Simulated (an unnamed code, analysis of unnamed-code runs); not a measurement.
**Migration in Be2C (Fm-3m): V_Be hop (2.2 Å), charge −2**

How high is the barrier when Be changes place in Be2C (Fm-3m)? The case: V_Be hop (2.2 Å), charge −2, in a cell of 48 host atoms with 1 Be taken out.

Program: the unnamed code. Level of theory: plane-wave PAW DFT, PBE; nudged elastic band between two relaxed defect structures at fixed charge in a uniform background. Results are calculated unless marked as measured.

Report form: the programs' logs are mostly left out.

In doubt: a hybrid run on one k-point (step 5), which bears on gaps, levels and energies.

## 1. The starting structure

The cell holds 47 atoms: 31 Be and 16 C. Cell: a = 7.497 Å, b = 7.497 Å, c = 7.497 Å, α = 109.5°, β = 109.5°, γ = 109.5°. It derives from Be2C (space group Fm-3m). Nearest the centre at fractional (0.250, 0.625, 0.625): Be23 at 1.08 Å, C43 at 1.53 Å, C34 at 1.53 Å, Be27 at 2.42 Å, Be4 at 2.42 Å, Be18 at 2.42 Å, Be17 at 2.42 Å, Be3 at 2.42 Å. The cell carries charge −2.

The cell's shortest repeat is 7.5 Å.

## 2. Relaxation of the start point, charge −2

A barrier is counted from a minimum, so both ends are relaxed first. Small random displacements break the symmetry of the ideal sites, so that the defect can distort if it gains by it. The charge of −2 is set by the electron count, and a uniform background keeps the cell neutral.

Input file qm2.start/input.yaml:

```yaml
crystal:
  lattice:
    - [-4.32839412, 4.32839412, 4.32839412]
    - [4.32839412, -4.32839412, 4.32839412]
    - [4.32839412, 4.32839412, -4.32839412]
  atoms:
    - { symbol: Be, position: [0.0, 0.0, 0.25] }
    - { symbol: Be, position: [0.0, 0.25, 0.0] }
    - { symbol: Be, position: [0.0, 0.5, 0.75] }
    - { symbol: Be, position: [0.0, 0.75, 0.5] }
    - { symbol: Be, position: [0.25, 0.0, 0.0] }
    - { symbol: Be, position: [0.25, 0.25, 0.75] }
    - { symbol: Be, position: [0.25, 0.75, 0.25] }
    - { symbol: Be, position: [0.5, 0.0, 0.75] }
[... 35 atom lines left out ...]
    - { symbol: C, position: [0.75, 0.0, 0.25] }
    - { symbol: C, position: [0.75, 0.25, 0.0] }
    - { symbol: C, position: [0.75, 0.5, 0.75] }
    - { symbol: C, position: [0.75, 0.75, 0.5] }
total_charge: -2
basis:
  ecutwfc: 420
  xc_grid: 2
hamiltonian:
  xc: pbe
kpoints:
  mp_grid: { grid: [1, 1, 1] }
scf:
  occupations: { method: fixed }
  max_iter: 100
output:
  forces: true
relax:
  f_tol: 0.02
  max_steps: 70
  random_displacement: { amplitude: 0.03, seed: 2578 }
```

Command:

```
dft run input.yaml --threads 4 --pin off --max-ram 7536MiB --backend cpu --events-out ev --progress --plain --runs-dir out
```

Run time: 5.2 s. Hardware: 4 threads of Arm Neoverse V1, shared host; peak memory 0.42 GiB; 17 s of CPU time.

The steps of the relaxation:

```
step  energy less that of the first step (eV)  largest force component (eV/Å)
   1                                   0.0000                          2.1019
   2                                  -1.5528                          0.8753
   3                                  -1.8981                          0.0423
   4                                  -1.8981                          0.0419
   5                                  -1.8997                          0.0036
```

The atoms that moved most (Å, from the sites as typed, ahead of the random displacement, the mean shift of all atoms taken out):

```
atom      dx      dy      dz  length
Be26   0.000  -0.155   0.000   0.155
Be17   0.000   0.000   0.155   0.155
Be27   0.000   0.000  -0.155   0.155
Be23  -0.154   0.000   0.000   0.154
Be21   0.154   0.000   0.000   0.154
Be18   0.000   0.154   0.000   0.154
 C38  -0.063  -0.063   0.063   0.109
 C43   0.063   0.063   0.063   0.109
```

Neighbours of Be23 at the end:

```
atom  distance (Å)
 C43         1.836
 C34         1.836
 C36         1.951
 C39         1.952
 Be3         2.159
Be11         2.159
 Be4         2.159
 Be8         2.159
```

Read from the output:

* free energy: -6877.8709 eV
* largest move from the ideal geometry of this structure, a common shift of the far atoms taken out: 0.1695 Å

The relaxation gained 1.900 eV and ended with a largest force component of 0.0036 eV/Å.

## 3. Relaxation of the end point, charge −2

The end point is relaxed in the same cell and settings, so that the two energies compare.

Input file qm2.end/input.yaml:

```yaml
crystal:
  lattice:
    - [-4.32839412, 4.32839412, 4.32839412]
    - [4.32839412, -4.32839412, 4.32839412]
    - [4.32839412, 4.32839412, -4.32839412]
  atoms:
    - { symbol: Be, position: [0.0, 0.0, 0.25] }
    - { symbol: Be, position: [0.0, 0.25, 0.0] }
    - { symbol: Be, position: [0.0, 0.5, 0.75] }
    - { symbol: Be, position: [0.0, 0.75, 0.5] }
[... 3 atom lines left out ...]
    - { symbol: Be, position: [0.5, 0.0, 0.75] }
[... 2 atom lines left out ...]
    - { symbol: Be, position: [0.5, 0.75, 0.0] }
[... 5 atom lines left out ...]
    - { symbol: Be, position: [0.0, 0.25, 0.5] }
    - { symbol: Be, position: [0.0, 0.5, 0.25] }
[... 4 atom lines left out ...]
    - { symbol: Be, position: [0.25, 0.5, 0.5] }
[... 2 atom lines left out ...]
    - { symbol: Be, position: [0.5, 0.5, 0.75] }
    - { symbol: Be, position: [0.5, 0.75, 0.5] }
[... 6 atom lines left out ...]
    - { symbol: C, position: [0.0, 0.5, 0.5] }
[... 3 atom lines left out ...]
    - { symbol: C, position: [0.25, 0.5, 0.25] }
[... 4 atom lines left out ...]
    - { symbol: C, position: [0.5, 0.75, 0.75] }
[... 3 atom lines left out ...]
    - { symbol: C, position: [0.75, 0.75, 0.5] }
total_charge: -2
basis:
  ecutwfc: 420
  xc_grid: 2
hamiltonian:
  xc: pbe
kpoints:
  mp_grid: { grid: [1, 1, 1] }
scf:
  occupations: { method: fixed }
  max_iter: 100
output:
  forces: true
relax:
  f_tol: 0.02
  max_steps: 70
  random_displacement: { amplitude: 0.03, seed: 2578 }
```

It took 4 s on 4 threads; peak memory 0.43 GiB; 14 s of CPU time.

Step by step:

```
step  energy less that of the first step (eV)  largest force component (eV/Å)
   1                                   0.0000                          1.9613
   2                                  -1.3782                          0.8414
   3                                  -1.6815                          0.0597
   4                                  -1.6827                          0.0100
```

The atoms that moved most (Å, from the sites as typed, ahead of the random displacement, the mean shift of all atoms taken out):

```
atom      dx      dy      dz  length
 Be5  -0.155   0.000   0.000   0.155
Be11   0.000  -0.155   0.000   0.155
Be23   0.155   0.000   0.000   0.155
 Be8   0.000   0.000  -0.155   0.155
 Be3   0.000   0.000   0.154   0.154
 Be4   0.000   0.154   0.000   0.154
 C39   0.063   0.063  -0.063   0.109
 C34  -0.063  -0.063  -0.063   0.109
```

Neighbours of Be23 at the end:

```
atom  distance (Å)
 C34         1.835
 C43         1.836
 C37         1.952
 C38         1.952
Be27         2.159
Be18         2.159
Be17         2.159
Be26         2.159
```

Numbers from this step:

- free energy: -6877.8709 eV
- largest move from the ideal geometry of this structure, a common shift of the far atoms taken out: 0.1697 Å

The relaxation gained 1.683 eV and ended with a largest force component of 0.010 eV/Å. The end lies within 1 meV of the start.

## 4. Nudged elastic band, charge −2

5 movable images are laid between the ends on straight lines. Each image feels the true force across the path and a spring force along it. The highest image is set to climb to the top of the path.

This step: plane-wave PAW DFT, PBE; nudged elastic band between two relaxed defect structures at fixed charge in a uniform background.

Input file qm2.neb/input.yaml:

```yaml
crystal:
  lattice:
    - [-4.32839412, 4.32839412, 4.32839412]
    - [4.32839412, -4.32839412, 4.32839412]
    - [4.32839412, 4.32839412, -4.32839412]
  atoms:
    - { symbol: Be, position: [0.00514169, 0.00193744, 0.25511101] }
    - { symbol: Be, position: [0.00515762, 0.25500707, 0.00202364] }
    - { symbol: Be, position: [-0.00332524, 0.49961057, 0.7442841] }
    - { symbol: Be, position: [-0.00333109, 0.74417083, 0.49967966] }
    - { symbol: Be, position: [0.24972461, -0.00040665, -0.00031412] }
    - { symbol: Be, position: [0.24973662, 0.24651487, 0.74427073] }
    - { symbol: Be, position: [0.24972833, 0.74417043, 0.24661972] }
    - { symbol: Be, position: [0.50280859, -0.00276027, 0.75275902] }
    - { symbol: Be, position: [0.49431705, 0.24653214, 0.49968579] }
    - { symbol: Be, position: [0.4942967, 0.49957847, 0.24660884] }
    - { symbol: Be, position: [0.50279432, 0.75266785, -0.00266294] }
    - { symbol: Be, position: [0.74971871, -0.00041852, 0.49968315] }
    - { symbol: Be, position: [0.75208543, 0.25498767, 0.25509434] }
    - { symbol: Be, position: [0.749722, 0.49959027, -0.00032489] }
    - { symbol: Be, position: [0.74737225, 0.75264039, 0.7527272] }
    - { symbol: Be, position: [-0.00027581, -0.00041603, 0.74966605] }
    - { symbol: Be, position: [0.01759798, 0.26745908, 0.49970403] }
    - { symbol: Be, position: [0.01754468, 0.49957781, 0.26749941] }
    - { symbol: Be, position: [-0.00028385, 0.74959311, -0.00032401] }
    - { symbol: Be, position: [0.24973512, -0.00387342, 0.49968713] }
    - { symbol: Be, position: [0.24973022, 0.267417, 0.26753717] }
    - { symbol: Be, position: [0.24973063, 0.49958948, -0.00377264] }
    - { symbol: Be, position: [0.24972853, 0.73174357, 0.73184019] }
    - { symbol: Be, position: [0.49972422, -0.00040851, 0.24969298] }
    - { symbol: Be, position: [0.49973033, 0.24958889, -0.00032179] }
    - { symbol: Be, position: [0.48183551, 0.49959348, 0.7317947] }
    - { symbol: Be, position: [0.48188207, 0.73173866, 0.49968577] }
    - { symbol: Be, position: [0.753192, 0.00302807, 0.00312783] }
    - { symbol: Be, position: [0.74974056, 0.24960275, 0.74968979] }
    - { symbol: Be, position: [0.74627478, 0.49957692, 0.49966738] }
    - { symbol: Be, position: [0.74970881, 0.74957547, 0.24967754] }
    - { symbol: C, position: [0.00085839, 0.00212159, 0.00220022] }
    - { symbol: C, position: [0.00109835, 0.25096126, 0.74852042] }
    - { symbol: C, position: [-0.01483805, 0.49958671, 0.49967379] }
    - { symbol: C, position: [0.00108966, 0.7484623, 0.25105837] }
    - { symbol: C, position: [0.24971646, -0.00295653, 0.7482913] }
    - { symbol: C, position: [0.24972198, 0.23502411, 0.49967931] }
    - { symbol: C, position: [0.24971475, 0.49958703, 0.23510881] }
    - { symbol: C, position: [0.24970848, 0.74821595, -0.00282285] }
    - { symbol: C, position: [0.49833555, -0.00292055, 0.49969524] }
    - { symbol: C, position: [0.4985762, 0.25096887, 0.25105684] }
    - { symbol: C, position: [0.49832504, 0.49957457, -0.00284507] }
    - { symbol: C, position: [0.5142918, 0.76415344, 0.76424139] }
    - { symbol: C, position: [0.75220839, 0.00208113, 0.25080297] }
    - { symbol: C, position: [0.75225782, 0.25073871, 0.00221843] }
    - { symbol: C, position: [0.74720852, 0.49957889, 0.74828748] }
    - { symbol: C, position: [0.74719341, 0.74819556, 0.49968423] }
total_charge: -2
basis:
  ecutwfc: 420
  xc_grid: 2
hamiltonian:
  xc: pbe
kpoints:
  mp_grid: { grid: [1, 1, 1] }
scf:
  occupations: { method: fixed }
  max_iter: 100
output:
  forces: true
neb:
  images: 5
  f_tol: 0.05
  climbing: true
  initial_path: linear
  max_iterations: 45
  order_check: true
  final_atoms:
    - { symbol: Be, position: [-0.00051111, 0.00050028, 0.25058692] }
    - { symbol: Be, position: [-0.00052026, 0.25047473, 0.00057875] }
    - { symbol: Be, position: [0.01732741, 0.51831572, 0.75057495] }
    - { symbol: Be, position: [0.01728049, 0.75044219, 0.51838969] }
[... 3 atom lines left out ...]
    - { symbol: Be, position: [0.48162982, -0.01735094, 0.75060309] }
[... 2 atom lines left out ...]
    - { symbol: Be, position: [0.48159513, 0.75044952, -0.01733056] }
[... 5 atom lines left out ...]
    - { symbol: Be, position: [-0.0035856, 0.25286233, 0.49751475] }
    - { symbol: Be, position: [-0.00359855, 0.49742807, 0.2529367] }
[... 4 atom lines left out ...]
    - { symbol: Be, position: [0.24945248, 0.51833394, 0.51839693] }
[... 2 atom lines left out ...]
    - { symbol: Be, position: [0.50249313, 0.50588613, 0.75054415] }
    - { symbol: Be, position: [0.50251932, 0.75050826, 0.5060302] }
[... 6 atom lines left out ...]
    - { symbol: C, position: [-0.01503109, 0.48598803, 0.48606465] }
[... 1 atom line left out ...]
    - { symbol: C, position: [0.24945302, 0.01493796, 0.75056076] }
[... 6 atom lines left out ...]
    - { symbol: C, position: [0.51394025, 0.75047963, 0.75054316] }
[... 3 atom lines left out ...]
    - { symbol: C, position: [0.75198473, 0.75051127, 0.50197992] }
```

Run time: 48 s. Hardware: 4 threads; peak memory 1.1 GiB; 2.6 min of CPU time.

Images along the path:

```
image  path (Å)  energy (eV)    Be23: x, y, z (Å)
    0     0.000       0.0000  5.254, 1.081, 1.081
    1     0.325       0.2151  4.952, 1.081, 1.080
    2     0.649       0.5750  4.643, 1.081, 1.080
    3     0.974       0.7326  4.331, 1.081, 1.080
    4     1.299       0.5750  4.018, 1.081, 1.080
    5     1.624       0.2153  3.709, 1.080, 1.080
    6     1.948       0.0000  3.408, 1.080, 1.079
```

This step gave:

```yaml
free_energy: -6877.1383 eV
barrier_forward: 0.7326 eV
barrier_backward: 0.7326 eV
end_less_start: 2.28e-5 eV
hop_length: 1.846 Å
```

Track of the atom that was set to move:

```
image  x (Å)  y (Å)  z (Å)  nearest neighbour  distance (Å)
    0  5.254  1.081  1.081                  C         1.836
    1  4.952  1.081   1.08                  C         1.741
    2  4.643  1.081   1.08                  C         1.678
    3  4.331  1.081   1.08                  C         1.655
    4  4.018  1.081   1.08                  C         1.678
    5  3.709   1.08   1.08                  C         1.741
    6  3.408   1.08  1.079                  C         1.835
```

The band met its tolerance of 0.05 eV/Å after 3 iterations, with image 3 on top (the start counts as 0). Be23, which moves farthest between the ends, has 4 C at 1.84 to 1.95 Å nearest at the start and 2 C at 1.66 Å at the top.

## 5. Single point at the start point, HSE06

A whole band with exact exchange would cost too much, so three single points on the path found stand in. The start is shown; top and end are run alike.

This step: plane-wave PAW DFT, HSE06; single point of a defect supercell on a structure of the PBE path.

Input file qm2.start.hse06/input.yaml:

```yaml
crystal:
  lattice:
    - [-4.32839412, 4.32839412, 4.32839412]
    - [4.32839412, -4.32839412, 4.32839412]
    - [4.32839412, 4.32839412, -4.32839412]
  atoms:
    - { symbol: Be, position: [0.00514169, 0.00193744, 0.25511101] }
    - { symbol: Be, position: [0.00515762, 0.25500707, 0.00202364] }
    - { symbol: Be, position: [-0.00332524, 0.49961057, 0.7442841] }
    - { symbol: Be, position: [-0.00333109, 0.74417083, 0.49967966] }
[... 3 atom lines left out ...]
    - { symbol: Be, position: [0.50280859, -0.00276027, 0.75275902] }
[... 2 atom lines left out ...]
    - { symbol: Be, position: [0.50279432, 0.75266785, -0.00266294] }
[... 5 atom lines left out ...]
    - { symbol: Be, position: [0.01759798, 0.26745908, 0.49970403] }
    - { symbol: Be, position: [0.01754468, 0.49957781, 0.26749941] }
[... 4 atom lines left out ...]
    - { symbol: Be, position: [0.24972853, 0.73174357, 0.73184019] }
[... 2 atom lines left out ...]
    - { symbol: Be, position: [0.48183551, 0.49959348, 0.7317947] }
    - { symbol: Be, position: [0.48188207, 0.73173866, 0.49968577] }
[... 6 atom lines left out ...]
    - { symbol: C, position: [-0.01483805, 0.49958671, 0.49967379] }
[... 1 atom line left out ...]
    - { symbol: C, position: [0.24971646, -0.00295653, 0.7482913] }
[... 6 atom lines left out ...]
    - { symbol: C, position: [0.5142918, 0.76415344, 0.76424139] }
[... 3 atom lines left out ...]
    - { symbol: C, position: [0.74719341, 0.74819556, 0.49968423] }
total_charge: -2
basis:
  ecutwfc: 420
  xc_grid: 2
hamiltonian:
  xc: hse06
kpoints:
  mp_grid: { grid: [1, 1, 1] }
scf:
  occupations: { method: fixed }
  max_iter: 100
output:
  forces: true
  eigenvalues: true
checkpoint:
  write: "../qm2.start.hse06.run"
  compress: false
  write_wavefunctions: false
  write_every: 100000
```

Wall time 13 s (4 threads); peak memory 0.72 GiB; 43 s of CPU time.

Read from the output:

| Property | Result |
| --- | --- |
| free energy | -6883.9602 eV |

## 6. Barrier from single points, HSE06

Analysis of the runs above: barrier from HSE06 single points on the PBE path.

It gives:

| Property | Result |
| --- | --- |
| barrier forward | 0.7548 eV |
| barrier backward | 0.7546 eV |
| end less start | 1.41e-4 eV |

This gives 0.755 eV against the band's 0.733 eV.

## 7. Summary of results

```yaml
barrier_forward: 0.73 eV
barrier_backward: 0.73 eV
end_less_start: 0.00 eV
hop_length: 1.85 Å
band_iterations_as_the_log_counts_them: 3
barrier_from_single_points_hse06: 0.75 eV
```

In words: The top of the band lies 0.73 eV above the start and 0.73 eV above the end, which are alike in energy and neighbours. With an assumed prefactor of 1e13 per second it gives one hop a second along this one path at about 280 K; whether such hops link up through the crystal wasn't checked. At the top Be23 stands 1.66 Å from its nearest C, 0.18 Å closer than at the start. Across functionals on this path (PBE 0.733 and HSE06 0.755 eV) the forward values spread by 0.022 eV. No image-charge correction is applied; it largely cancels along a path if the charge stays localised alike. What this leaves open: sampling at the zone centre alone can move energies of charged and open-shell states by tenths of an eV or more in cells of this size; periodic copies of the defect are only 7.5 Å apart.

[Logs are printed without paths, hosts, clocks, repeated set-up lines and the standing remarks that a program may print on its own settings, such as how far it seeks lower states.]

[Hosts, paths, dates, database ids (printed as entryN), source tags and the programs' standing remarks are cut or masked in the printed files.]
